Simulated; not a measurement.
## How ZrC absorbs and reflects light: ground state and bands

DFT, PBE, plane-wave PAW, default files, scalar-relativistic, ground state.

The self-consistent density comes first; it also tells whether there is a gap, which decides the occupations and the need for a Drude term.

The database entry behind the starting cell differs from later determinations by our own check (an axis about 0.7 % long against later determinations), so it need not match the best structure at ambient conditions.

Input file input.yaml:

```yaml
crystal:
  lattice:
    - [0.0, 2.365, 2.365]
    - [2.365, 0.0, 2.365]
    - [2.365, 2.365, 0.0]
  atoms:
    - { symbol: Zr, position: [0.5, 0.5, 0.5] }
    - { symbol: C, position: [0.0, 0.0, 0.0] }
kpoints:
  mp_grid: { grid: [8, 8, 8] }
  band_path:
    path:
      - [[0.0, 0.0, 0.0], [0.5, 0.0, 0.5], [0.5, 0.25, 0.75], [0.375, 0.375, 0.75], [0.0, 0.0, 0.0], [0.5, 0.5, 0.5], [0.625, 0.25, 0.625], [0.5, 0.25, 0.75], [0.5, 0.5, 0.5], [0.375, 0.375, 0.75]]
      - [[0.625, 0.25, 0.625], [0.5, 0.0, 0.5]]
    npoints: 7
scf:
  occupations: { method: fermi_dirac, width: 0.05 }
  n_extra_bands: 6
hamiltonian:
  xc: pbe
  pseudopotentials: { kind: paw }
output:
  forces: true
  stress: true
  populations: true
  write_bands: true
```

Started as:

```bash
$ dft run input.yaml --threads 2 --pin off --max-ram 5120MiB --backend cpu --events-out ev --progress --plain --runs-dir out
```

Q: Predict the electronic bands.

An even count of 16 valence electrons could fill 8 bands, but bands overlap in energy here, so the system is a metal.

Numbers from this step:

* volume: 26.46 Å³
* gap on the path: 0 eV

Electronic bands along the path, in eV, zero at the Fermi level; # counts the bands kept:

```
          point      #1     #2     #3     #4     #5    #6    #7    #8
              Γ  -11.20   0.98   0.98   0.98   1.13  1.13  1.13  2.80
0.57 of the way   -9.87  -3.28  -0.81  -0.30  -0.30  3.70  5.00  5.00
              X  -10.02  -2.04  -1.66   0.09   0.09  4.39  5.57  5.57
0.57 of the way   -9.64  -2.19  -2.12  -1.68   1.48  4.83  5.58  5.89
              W   -9.36  -2.55  -2.29  -2.29   3.28  3.28  5.58  6.92
0.57 of the way   -9.40  -2.85  -2.26  -1.80   2.02  4.38  5.49  6.98
              K   -9.42  -2.96  -2.24  -1.50   1.53  4.82  5.32  7.23
0.43 of the way   -9.28  -3.72  -2.38  -1.95   2.66  3.83  4.52  5.59
              Γ  -11.20   0.98   0.98   0.98   1.13  1.13  1.13  2.80
0.57 of the way   -9.66  -3.19  -1.98  -1.98   2.91  2.91  3.05  7.36
              L   -8.21  -5.18  -2.83  -2.83   4.44  4.44  5.26  6.49
0.43 of the way   -8.61  -4.58  -2.57  -2.51   3.43  4.41  4.95  7.87
              U   -9.42  -2.96  -2.24  -1.50   1.53  4.82  5.32  7.23
0.43 of the way   -9.40  -2.85  -2.26  -1.80   2.02  4.38  5.49  6.98
              W   -9.36  -2.55  -2.29  -2.29   3.28  3.28  5.58  6.92
0.57 of the way   -8.71  -4.40  -2.51  -2.43   3.48  3.97  5.12  7.94
              L   -8.21  -5.18  -2.83  -2.83   4.44  4.44  5.26  6.49
0.57 of the way   -8.84  -4.18  -2.46  -2.29   2.96  4.43  4.92  7.86
              K   -9.42  -2.96  -2.24  -1.50   1.53  4.82  5.32  7.23
      jump to U   -9.42  -2.96  -2.24  -1.50   1.53  4.82  5.32  7.23
0.57 of the way   -9.89  -2.09  -1.93  -0.38   0.33  5.10  5.42  5.54
              X  -10.02  -2.04  -1.66   0.09   0.09  4.39  5.57  5.57
```

The electronic bands as a text plot (rows in eV, shown from -8.0 to 7.1 only):

```
    6.8 |*   **      **** *       *       *     ****   * *    *
    6.2 |   *       *      *         *   *              *
    5.6 |      ***********  ** *         *     ******   *     ***
    4.9 |  * **    **    **   *     *     ******     *** *******
    4.3 |   *  ****    ** **** *        ******  *     *******   *
    3.7 | *  **      **    **** ** *   *   **    *   **   *
    3.0 |****         *   *   * ***   *           ***      *
    2.4 |            * *    ** *    **       *   *          *
    1.8 | *         *   **    **** **         ***            *
    1.1 |**        *            ****                          *
    0.5 | **      *                *                           *
   -0.1 | *********             ** *                           **
   -0.7 |    **                *    *
   -1.4 |      *** **   **    **     *         *              * *
   -2.0 |  *     **************      **      ********      ******
   -2.6 |   *   *    ****  ****        *******  ************* *
   -3.3 |    ***         *            *       **    *        *
   -3.9 |                 ****         *     *             **
   -4.5 |                                   *        **   *
   -5.2 |                               ****           ***
   -5.8 |
   -6.4 |
   -7.1 |
   -7.7 |
         Γ       X    W  K        Γ      L     U  W     L   K|U X
```

Measured cost: 1.2 s on 2 threads of Arm Neoverse V2, shared host (SCF and bands, PBE, ZrC, 2 atoms, k-mesh 8×8×8, cutoff 420 eV).

[Logs are printed without paths, hosts, clocks, repeated set-up lines and the standing remarks that a program may print on its own settings, such as how far it seeks lower states.]

[Hosts, paths, dates, database ids (printed as entryN), source tags and the programs' standing remarks are cut or masked in the printed files.]
